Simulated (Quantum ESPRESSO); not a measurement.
# S K edge and coordination

How does the coordination of the absorber show at the S K edge?

Each spectrum comes from a core-hole supercell calculation (Quantum ESPRESSO XSpectra, LDA, excited-electron core hole (neutral cell), supercells with 5.6 to 6.0 Å between holes, Lorentzian half width 0.4 eV up to 4 eV, rising linearly to 1.75 eV at 25 eV (folded afterwards from narrower runs)). Logs are left out.

## Step 1: The absorbers

| crystal | absorber's surroundings | own zero (eV) | rising edge (eV) | first and strongest maxima up to 24 eV above its own zero, eV (height) |
| --- | --- | --- | --- | --- |
| CuS (Fm-3m) | 6 Cu at 2.44 Å (octahedral, site symmetry m-3m) | 2456.8 | 2456.8 | 0.4 eV (0.96), 4.7 eV (1.20), 8.7 eV (1.96) and 18.2 eV (0.90) |
| Cu2S (Fm-3m) | 8 Cu at 2.40 Å (cubic, site symmetry m-3m) | 2458.8 | 2459.1 | 3.1 eV (2.36) and 13.2 eV (1.02) |

The rising edge is the photon energy at which the scaled intensity first reaches 0.6 (total-energy differences, less 16.8 eV, the free-atom term for the hole's spin); it carries a common error. In the free atom LDA prices this hole about 9 eV below PBE, which is itself good to a few eV.

## Step 2: The spectra

Energy from 2456.8 eV, the lowest zero; each curve has a mean of 1 over its first 20 eV:

| E (eV) | CuS | Cu2S |
| --- | --- | --- |
| -2.00 | 0.08 | 0.05 |
| -1.25 | 0.12 | 0.06 |
| -0.50 | 0.28 | 0.07 |
| 0.25 | 0.90 | 0.09 |
| 1.00 | 0.54 | 0.14 |
| 1.75 | 0.26 | 0.28 |
| 2.50 | 0.32 | 0.71 |
| 3.25 | 0.50 | 0.98 |
| 4.00 | 0.87 | 1.39 |
| 4.75 | 1.19 | 2.00 |
| 5.50 | 1.10 | 2.10 |
| 6.25 | 1.31 | 1.97 |
| 7.00 | 1.62 | 1.63 |
| 7.75 | 1.80 | 1.30 |
| 8.50 | 1.94 | 0.93 |
| 9.25 | 1.86 | 0.86 |
| 10.00 | 1.47 | 0.72 |
| 10.75 | 1.09 | 0.67 |
| 11.50 | 0.93 | 0.67 |
| 12.25 | 0.89 | 0.72 |
| 13.00 | 0.89 | 0.87 |
| 13.75 | 0.84 | 0.96 |
| 14.50 | 0.77 | 0.99 |
| 15.25 | 0.75 | 1.02 |
| 16.00 | 0.76 | 0.97 |
| 16.75 | 0.82 | 0.83 |
| 17.50 | 0.88 | 0.72 |
| 18.25 | 0.90 | 0.66 |
| 19.00 | 0.89 | 0.64 |
| 19.75 | 0.86 | 0.63 |
| 20.50 | 0.83 | 0.63 |
| 21.25 | 0.80 | 0.64 |
| 22.00 | 0.77 | 0.64 |
| 22.75 | 0.73 | 0.66 |
| 23.50 | 0.71 | 0.66 |
| 24.25 | 0.71 | 0.70 |
| 25.00 | 0.73 | 0.79 |
| 25.75 | 0.76 | 0.88 |
| 26.50 | 0.78 | 0.92 |
| 27.25 | 0.80 | 0.92 |
| 28.00 | 0.81 | 0.89 |
| 28.75 | 0.83 | 0.84 |
| 29.50 | 0.83 | 0.80 |
| 30.25 | 0.81 | 0.77 |
| 31.00 | 0.78 | 0.77 |
| 31.75 | 0.78 | 0.79 |

## Step 3: Reading

After the best relative shift (up to 4 eV allowed) the shapes differ by 29 % r.m.s. (of the curve's own r.m.s. level). Between 0 and 20 eV on the axis shown, they part most near 5.2 eV, where Cu2S (Fm-3m) is higher by 1.2. The rising edges span 2.3 eV, lowest for CuS (Fm-3m). The higher edge belongs to the site with more neighbours (8 against 6). A K edge sees empty p states on the absorber.

 Lifetime broadening is put in by hand, and intensities beyond about 20 eV depend on it. An odd electron count makes a spin-paired run metallic (right for a metal, not for a magnetic or distorted insulator) in CuS (Fm-3m). All cells keep the holes under 6.5 Å apart, so shapes are probably not fully converged. The structures are entries of the Materials Project (computed), used as given.

Wall times in the study that this comes from, which may hold more runs than are used here (LDA), on shared hosts:

| program | run | formula | atoms | k-mesh | cutoff | core hole | hardware | runs | wall time |
| --- | --- | --- | --- | --- | --- | --- | --- | --- | --- |
| Quantum ESPRESSO's pw.x | SCF | Cu2S | 3 | 8×8×8 | 46 Ry | – | 4 MPI ranks of Intel Xeon 6975P-C (Granite Rapids) | 1 | 4.1 s |
| Quantum ESPRESSO's pw.x | SCF | Cu2S | 12 | 5×5×5 | 46 Ry | – | 4 MPI ranks of Intel Xeon 6975P-C (Granite Rapids) | 1 | 19 s |
| Quantum ESPRESSO's ld1.x | pseudopotential | Cu2S | 12 | – | – | XCH | 1 thread of Intel Xeon 6975P-C (Granite Rapids) | 1 | 0.86 s |
| Quantum ESPRESSO's pw.x | SCF | Cu2S | 12 | 5×5×5 | 46 Ry | XCH | 4 MPI ranks of Intel Xeon 6975P-C (Granite Rapids) | 1 | 19 s |
| Quantum ESPRESSO's xspectra.x | absorption spectrum | Cu2S | 12 | 6×6×6 | 46 Ry | XCH | 4 MPI ranks of Intel Xeon 6975P-C (Granite Rapids) | 1 | 87 s |
| Quantum ESPRESSO's pw.x | SCF | Cu2S | 12 | 3×3×3 | 46 Ry | – | 4 MPI ranks of Intel Xeon 6975P-C (Granite Rapids) | 1 | 9.3 s |
| Quantum ESPRESSO's pw.x | SCF | CuS | 2 | 9×9×9 | 46 Ry | – | 4 MPI ranks of Arm Neoverse V2 | 1 | 2.7 s |
| Quantum ESPRESSO's pw.x | SCF | CuS | 12 | 5×5×5 | 46 Ry | – | 4 MPI ranks of Arm Neoverse V2 | 1 | 1.8 min |
| Quantum ESPRESSO's ld1.x | pseudopotential | CuS | 12 | – | – | XCH | 1 thread of Arm Neoverse V2 | 1 | 0.65 s |
| Quantum ESPRESSO's pw.x | SCF | CuS | 12 | 5×5×5 | 46 Ry | XCH | 4 MPI ranks of Arm Neoverse V2 | 2 | 1.7 min each |
| Quantum ESPRESSO's xspectra.x | absorption spectrum | CuS | 12 | 5×6×6 | 46 Ry | XCH | 4 MPI ranks of Arm Neoverse V2 | 1 | 3.7 min |

Each time is that of one step. Some steps read the files of earlier runs, which need not all be listed here.

[Hosts, paths, dates, database ids (printed as entryN), source tags and the programs' standing remarks are cut or masked in the printed files.]

[This study's Quantum ESPRESSO runs used version 7.5.]
